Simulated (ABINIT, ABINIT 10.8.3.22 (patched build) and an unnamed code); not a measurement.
# Ca2FeH6 (Fm-3m): Bethe-Salpeter spectra with ABINIT

Wanted: excitons and ε₂ of Ca2FeH6 (Fm-3m), with cost.

Method: LDA and many-body steps on it, plane waves, in ABINIT 10.8.3.22 (patched build) and the unnamed code.

This is a report of a sequence of runs, with most program output left out.

### Step 1. Starting point

Symmetry: Fm-3m, No. 225, cubic system. Conventional cell: a = 6.992 Å, b = 6.992 Å, c = 6.992 Å, α = 90.00°, β = 90.00°, γ = 90.00°. Nearest to Ca lie 12 H at 2.48 Å. Nearest to Fe lie 6 H at 1.59 Å. Nearest to H lie 1 Fe at 1.59 Å and 4 H at 2.25 Å and 4 Ca at 2.48 Å. Farther neighbours are not listed.

The cell and positions are those that the Materials Project relaxed with its own functionals (PBE, PBE+U or r2SCAN), kept fixed.

### Step 2. Empty states on the mesh, 2×2×2 mesh, 68 bands

This step: ABINIT 10.8.3.22 (patched build); DFT, LDA, plane waves, norm-conserving pseudopotentials.

The sums over transitions need many empty states on a uniform mesh; this step solves for them.

Contents of run.abi:

```
acell 3*1.0 Angstrom
rprim 
  0.000000000000 3.496077550000 3.496077550000
  3.496077550000 0.000000000000 3.496077550000
  3.496077550000 3.496077550000 0.000000000000
ntypat 3
znucl 20 26 1
natom 9
typat 1 1 2 3 3 3 3 3 3
xred 
  0.250000000000 0.250000000000 0.250000000000
  0.750000000000 0.750000000000 0.750000000000
  0.000000000000 0.000000000000 0.000000000000
  0.771967350000 0.228032650000 0.228032650000
  0.228032650000 0.771967350000 0.771967350000
  0.228032650000 0.771967350000 0.228032650000
  0.771967350000 0.228032650000 0.771967350000
  0.228032650000 0.228032650000 0.771967350000
  0.771967350000 0.771967350000 0.228032650000
pp_dirpath "pseudos"
pseudos "Ca.upf, Fe.upf, H.upf"
ecut 39
ngkpt 2 2 2
nshiftk 1
shiftk 0 0 0
kptopt 1
chksymbreak 0
iscf -2
irdden 1
istwfk *1
nband 68
nbdbuf 6
tolwfr 1e-09
nstep 60
prtvol 0
indata_prefix "in"
outdata_prefix "out"
tmpdata_prefix "tmp"
```

Launch:

```bash
$ abinit run.abi > log
```

This step gave:

```yaml
gap: 1.215 eV
k_of_the_valence_top: 0.5, 0.5, 0
k_of_the_conduction_bottom: 0.5, 0.5, 0
least_direct_gap: 1.215 eV
k_points_computed: 3
lowest_point_of_the_top_converged_band_above_the_valence_top: 25.97 eV
```

On this mesh the gap is 1.215 eV.

The density comes from a self-consistent run that is not shown.

### Step 3. Screening, 2×2×2 mesh, 62 bands, screening to 98 eV

The RPA dielectric matrix is built and inverted for each q.

This step: RPA screening on LDA, plane waves, norm-conserving pseudopotentials.

Edit run.abi of step 2 so:

```diff
@@ -27,10 +27,11 @@
 chksymbreak 0
-iscf -2
-irdden 1
 istwfk *1
-nband 68
-nbdbuf 6
-tolwfr 1e-09
-nstep 60
-prtvol 0
+occopt 1
+irdwfk 1
+optdriver 3
+nband 62
+ecuteps 3.6
+inclvkb 2
+awtr 1
+symchi 1
 indata_prefix "in"
```

Launch:

```bash
$ abinit run.abi > log
```

This step gave:

```yaml
eps_infinity_with_local_fields_on_this_mesh_along_the_program_s_q_direction: 5.054
the_same_without_local_fields: 5.906
plasma_frequency: 26.03 eV
plane_waves_in_the_screening_matrix: 169
```

Local fields lower ε∞ by 14 %. On a Γ-centred mesh this coarse the value itself is usually too large, while a short band sum pulls it down.

### Step 4. Self-energy, 2×2×2 mesh, 62 bands, screening to 98 eV

The self-energy is evaluated for the states that the input lists, and the levels follow from it, in one-shot runs by the linearised quasiparticle equation.

This step: G0W0 on LDA, plane waves, norm-conserving pseudopotentials.

Edit run.abi of step 3 so:

```diff
@@ -30,8 +30,17 @@
 irdwfk 1
-optdriver 3
+optdriver 4
 nband 62
+gwcalctyp 0
+ecutsigx 39
+symsigma 1
+nkptgw 2
+kptgw 
+  0.5000000000 0.5000000000 0.0000000000
+  0.0000000000 0.0000000000 0.0000000000
+bdgw 
+  20 23
+  19 23
 ecuteps 3.6
-inclvkb 2
-awtr 1
-symchi 1
+irdscr 1
+ppmodel 1
 indata_prefix "in"
```

Launch:

```bash
$ abinit run.abi > log
```

Numbers from this step:

| Property | Result |
| --- | --- |
| G0W0 gap on the points computed | 2.366 eV |
| starting gap on the mesh | 1.215 eV |
| k of the valence top | 0.5, 0.5, 0 |
| k of the conduction bottom | 0.5, 0.5, 0 |
| least direct G0W0 gap on the computed points | 2.366 eV |

The gap on the mesh goes from 1.21 eV to 2.37 eV, a correction of +1.15 eV.

The gap opens by 1.151 eV; the next steps shift the empty bands rigidly by 1.151 eV.

### Step 5. Excitons

Light makes an electron and a hole together. The Bethe-Salpeter equation adds their screened attraction and their exchange, in a window of bands around the gap.

This step: Bethe-Salpeter equation on LDA with a scissors shift, plane waves, norm-conserving pseudopotentials.

Edit run.abi of step 4 so:

```diff
@@ -30,17 +30,17 @@
 irdwfk 1
-optdriver 4
-nband 62
-gwcalctyp 0
-ecutsigx 39
-symsigma 1
-nkptgw 2
-kptgw 
-  0.5000000000 0.5000000000 0.0000000000
-  0.0000000000 0.0000000000 0.0000000000
-bdgw 
-  20 23
-  19 23
+optdriver 99
+bs_calctype 1
+mbpt_sciss 1.151 eV
+bs_loband 14
+nband 30
+bs_exchange_term 1
+bs_coulomb_term 11
+bs_coupling 0
+bs_algorithm 1
+bs_freq_mesh 0 8 0.05 eV
+zcut 0.15 eV
 ecuteps 3.6
+ecutwfn 19.5
+inclvkb 2
 irdscr 1
-ppmodel 1
 indata_prefix "in"
```

Launch:

```bash
$ abinit run.abi > log
```

Numbers from this step:

```yaml
direct_gap_of_the_transition_levels: 2.366 eV
transitions_in_the_window: 576
first_strong_exciton_over_a_fiftieth_of_the_strongest_listed: 1.194 eV
lowest_state: 1.194 eV
binding_of_the_lowest_state_below_the_direct_gap: 1.172 eV
coulomb_term_of_one_mesh_cell: 0.9186 eV
```

The binding is 1.3 times the screened Coulomb term of one mesh cell (0.92 eV), so it is not shown settled.

The lowest state lies at 1.194 eV, 1.172 eV under the direct gap.

Lines within 3 meV are set at the lowest of them, and the highest group, which the list may cut short, is left out. Exciton lines, with heights relative to the strongest:

```
position (eV)  lines merged  oscillator strength, relative
        1.194             1                            2.8
        1.247             2                            2.6
        1.573             2                            5.6
        1.592             1                            0.0
        2.131             2                            5.1
        2.178             1                            1.2
        2.570             2                            9.1
        2.606             1                            0.8
        2.760             1                            0.0
        2.807             2                            100
```

The ε₂ has structure finer than the step of the table below, so its rows give means over 0.25 eV, whole bins alone (the curve runs from 0 to 7.95 eV). Peaks (eV: height): BSE 4.150: 9.59, 5.200: 12.9, 6.100: 7.89, 7.000: 10.9; no electron-hole interaction 4.850: 9.27, 5.950: 13.2, 6.850: 7.39, 7.750: 8.38; Kohn-Sham, no shift 3.700: 9.27, 4.800: 13.2, 5.700: 7.39, 7.000: 13.4, 7.650: 9.82.

Mean over the three Cartesian directions of q; broadening 0.15 eV; transition window only. Limits: finite bands, cutoff and mesh; no spin polarisation; d states lean on the start; coarse k mesh; exciton not shown settled in the k mesh. ε₂ against photon energy; means over each step:

```
photon energy (eV)     BSE  no electron-hole interaction  Kohn-Sham, no shift
              0.25  0.0101                       0.00633               0.0129
              0.50  0.0205                        0.0128               0.0264
              0.75  0.0317                        0.0196               0.0413
              1.00  0.0443                        0.0270               0.0585
              1.25  0.0590                        0.0351               0.0794
              1.50  0.0766                        0.0443                0.107
              1.75  0.0990                        0.0551                0.145
              2.00   0.129                        0.0681                0.205
              2.25   0.175                        0.0843                0.320
              2.50   0.252                         0.105                0.645
              2.75   0.428                         0.135                 1.94
              3.00    1.09                         0.178                 1.84
              3.25    2.10                         0.252                 1.47
              3.50    1.25                         0.414                 3.86
              3.75    1.85                         0.996                 7.68
              4.00    6.04                          2.34                 3.47
              4.25    6.78                          1.45                 3.62
              4.50    3.26                          1.93                 5.14
              4.75    3.92                          6.20                 10.7
              5.00    8.22                          6.00                 6.73
              5.25    11.4                          3.13                 4.74
              5.50    5.49                          4.18                 4.70
              5.75    4.74                          6.76                 6.24
              6.00    6.52                          10.8                 3.07
              6.25    5.30                          5.05                 3.14
              6.50    3.54                          4.55                 6.19
              6.75    5.27                          5.81                 8.05
              7.00    9.94                          4.89                 11.6
              7.25    10.2                          2.84                 6.16
              7.50    6.09                          3.78                 7.84
              7.75    4.01                          7.47                 7.63
```

### Step 6. Triplet (no exchange term)

Edit run.abi of step 5 so:

```diff
@@ -33,5 +33,5 @@
 mbpt_sciss 1.151 eV
-bs_loband 14
-nband 30
-bs_exchange_term 1
+bs_loband 16
+nband 26
+bs_exchange_term 0
 bs_coulomb_term 11
@@ -39,3 +39,3 @@
 bs_algorithm 1
-bs_freq_mesh 0 8 0.05 eV
+bs_freq_mesh 0 6 0.05 eV
 zcut 0.15 eV
```

Launch:

```bash
$ abinit run.abi > log
```

The lowest triplet lies at 1.208 eV; without spin-orbit coupling triplets are dark, so no spectrum is read. It stands above the singlet of this mesh, which can only come from a narrower window.

### Step 7. Beyond Tamm-Dancoff

Edit run.abi of step 6 so:

```diff
@@ -35,5 +35,5 @@
 nband 26
-bs_exchange_term 0
+bs_exchange_term 1
 bs_coulomb_term 11
-bs_coupling 0
+bs_coupling 1
 bs_algorithm 1
```

Launch:

```bash
$ abinit run.abi > log
```

This step gave:

| Quantity | Value |
| --- | --- |
| direct gap of the transition levels | 2.366 eV |
| transitions in the window | 240 |
| lowest state | 1.22 eV |
| binding of the lowest state below the direct gap | 1.146 eV |
| Coulomb term of one mesh cell | 0.9186 eV |

The binding is 1.2 times the screened Coulomb term of one mesh cell (0.92 eV), so it is not shown settled.

The lowest state lies at 1.220 eV, 1.146 eV under the direct gap.

The ε₂ has structure finer than the step of the table below, so its rows give means over 0.2 eV, whole bins alone (the curve runs from 0 to 5.95 eV). Peaks (eV: height): BSE 4.15: 8.79, 5.25: 12.1; no electron-hole interaction 4.85: 9.20; Kohn-Sham, no shift 3.70: 9.20, 4.80: 12.8, 5.70: 6.68.

Mean over the three Cartesian directions of q; broadening 0.15 eV; transition window only. Limits: finite bands, cutoff and mesh; no spin polarisation; d states lean on the start; coarse k mesh; exciton not shown settled in the k mesh. ε₂ against photon energy; means over each step:

```
photon energy (eV)      BSE  no electron-hole interaction  Kohn-Sham, no shift
               0.2  0.00617                       0.00408              0.00870
               0.4   0.0125                       0.00821               0.0177
               0.6   0.0192                        0.0125               0.0273
               0.8   0.0264                        0.0171               0.0380
               1.0   0.0345                        0.0219               0.0501
               1.2   0.0437                        0.0273               0.0646
               1.4   0.0544                        0.0332               0.0824
               1.6   0.0674                        0.0399                0.106
               1.8   0.0837                        0.0477                0.137
               2.0    0.105                        0.0569                0.185
               2.2    0.135                        0.0680                0.264
               2.4    0.181                        0.0818                0.430
               2.6    0.261                        0.0996                0.923
               2.8    0.435                         0.123                 2.27
               3.0    0.985                         0.157                 1.77
               3.2     2.13                         0.209                 1.30
               3.4     1.39                         0.302                 2.22
               3.6     1.12                         0.509                 6.19
               3.8     1.91                          1.19                 7.11
               4.0     5.34                          2.43                 3.24
               4.2     7.36                          1.52                 3.22
               4.4     3.45                          1.39                 4.31
               4.6     2.86                          2.79                 6.30
               4.8     3.52                          7.44                 11.4
               5.0     6.00                          5.86                 5.64
               5.2     10.8                          3.01                 2.44
               5.4     7.03                          3.47                 2.36
               5.6     2.76                          4.54                 5.01
               5.8     2.27                          7.69                 5.02
```

### Step 8. RPA with local fields (no direct term)

Edit run.abi of step 7 so:

```diff
@@ -33,9 +33,9 @@
 mbpt_sciss 1.151 eV
-bs_loband 16
-nband 26
+bs_loband 14
+nband 30
 bs_exchange_term 1
-bs_coulomb_term 11
-bs_coupling 1
-bs_algorithm 1
-bs_freq_mesh 0 6 0.05 eV
+bs_coulomb_term 0
+bs_coupling 0
+bs_algorithm 2
+bs_freq_mesh 0 8 0.05 eV
 zcut 0.15 eV
@@ -45,2 +45,4 @@
 irdscr 1
+bs_haydock_niter 300
+bs_haydock_tol -0.02 0
 indata_prefix "in"
```

Launch:

```bash
$ abinit run.abi > log
```

Numbers from this step:

| Item | Value |
| --- | --- |
| direct gap of the transition levels | 2.366 eV |
| transitions in the window | 576 |

### Step 9. Dielectric constant by perturbation theory

This step: unnamed code; DFT, LDA, linear response to an electric field, plane waves, PAW.

The response to a uniform field gives ε∞, a yardstick for the screening that GW builds on its mesh.

Contents of input.yaml:

```yaml
crystal:
  lattice:
    - [0.0, 3.49607755, 3.49607755]
    - [3.49607755, 0.0, 3.49607755]
    - [3.49607755, 3.49607755, 0.0]
  atoms:
    - { symbol: Ca, position: [0.25, 0.25, 0.25] }
    - { symbol: Ca, position: [0.75, 0.75, 0.75] }
    - { symbol: Fe, position: [0.0, 0.0, 0.0] }
    - { symbol: H, position: [0.77196735, 0.22803265, 0.22803265] }
    - { symbol: H, position: [0.22803265, 0.77196735, 0.77196735] }
    - { symbol: H, position: [0.22803265, 0.77196735, 0.22803265] }
    - { symbol: H, position: [0.77196735, 0.22803265, 0.77196735] }
    - { symbol: H, position: [0.22803265, 0.22803265, 0.77196735] }
    - { symbol: H, position: [0.77196735, 0.77196735, 0.22803265] }
kpoints:
  mp_grid: { grid: [6, 6, 6] }
hamiltonian:
  xc: lda
scf:
  occupations: { method: fixed }
dielectric: {}
```

Launch:

```bash
$ dft run input.yaml --threads 1 --pin off --max-ram 1382MiB --backend cpu --events-out ev --progress --plain --runs-dir out
```

It took 89 s on 1 thread; peak memory 0.6 GiB.

The field response gives a mean ε∞ of 4.99, which the model screening below takes as its input.

### Step 10. Model screening

This step: ABINIT 10.8.3.22 (patched build); Bethe-Salpeter equation on LDA with a scissors shift, plane waves, norm-conserving pseudopotentials.

Edit run.abi of step 8 so:

```diff
@@ -36,3 +36,3 @@
 bs_exchange_term 1
-bs_coulomb_term 0
+bs_coulomb_term 21
 bs_coupling 0
@@ -44,3 +44,4 @@
 inclvkb 2
-irdscr 1
+mdf_epsinf 4.99
+irdden 1
 bs_haydock_niter 300
```

Launch:

```bash
$ abinit run.abi > log
```

This step gave:

* direct gap of the transition levels: 2.366 eV
* transitions in the window: 576
* Coulomb term of one mesh cell: 0.9312 eV

### Step 11. Empty states on the mesh, 4×4×4 mesh, 42 bands

This step: DFT, LDA, plane waves, norm-conserving pseudopotentials.

Edit run.abi of step 10 so:

```diff
@@ -22,28 +22,15 @@
 ecut 39
-ngkpt 2 2 2
+ngkpt 4 4 4
 nshiftk 1
-shiftk 0 0 0
-kptopt 1
+shiftk 0.11 0.21 0.31
+kptopt 3
 chksymbreak 0
+iscf -2
+irdden 1
 istwfk *1
-occopt 1
-irdwfk 1
-optdriver 99
-bs_calctype 1
-mbpt_sciss 1.151 eV
-bs_loband 14
-nband 30
-bs_exchange_term 1
-bs_coulomb_term 21
-bs_coupling 0
-bs_algorithm 2
-bs_freq_mesh 0 8 0.05 eV
-zcut 0.15 eV
-ecuteps 3.6
-ecutwfn 19.5
-inclvkb 2
-mdf_epsinf 4.99
-irdden 1
-bs_haydock_niter 300
-bs_haydock_tol -0.02 0
+nband 42
+nbdbuf 4
+tolwfr 1e-09
+nstep 60
+prtvol 0
 indata_prefix "in"
```

Launch:

```bash
$ abinit run.abi > log
```

Numbers from this step:

```yaml
gap: 1.248 eV
k_of_the_valence_top: -0.4725, -0.1975, 0.3275
k_of_the_conduction_bottom: -0.4725, -0.4475, 0.0775
least_direct_gap: 1.255 eV
k_points_computed: 64
lowest_point_of_the_top_converged_band_above_the_valence_top: 8.427 eV
```

On this mesh the gap is 1.248 eV.

(Part 1 of 2 ends here.)

[Paths, hosts, dates, memory and timing lines, banners, echoed tables and standing remarks are left out of the program output.]

[Logs are printed without paths, hosts, clocks, repeated set-up lines and the standing remarks that a program may print on its own settings, such as how far it seeks lower states.]

[Runs of the session that timed out or met a known fault of the program may be left out.]

[Hosts, paths, dates, database ids (printed as entryN), source tags and the programs' standing remarks are cut or masked in the printed files.]

[G0W0 gaps are taken among the corrected bands and points alone; a level outside them can change the order at an edge.]

[Where the unnamed code stands beside ABINIT at settings called matched, ABINIT's density can come from a denser mesh and the files from another edition; pairs whose starting gaps differed by over 0.03 eV were left out, so agreement reads better than it is.]
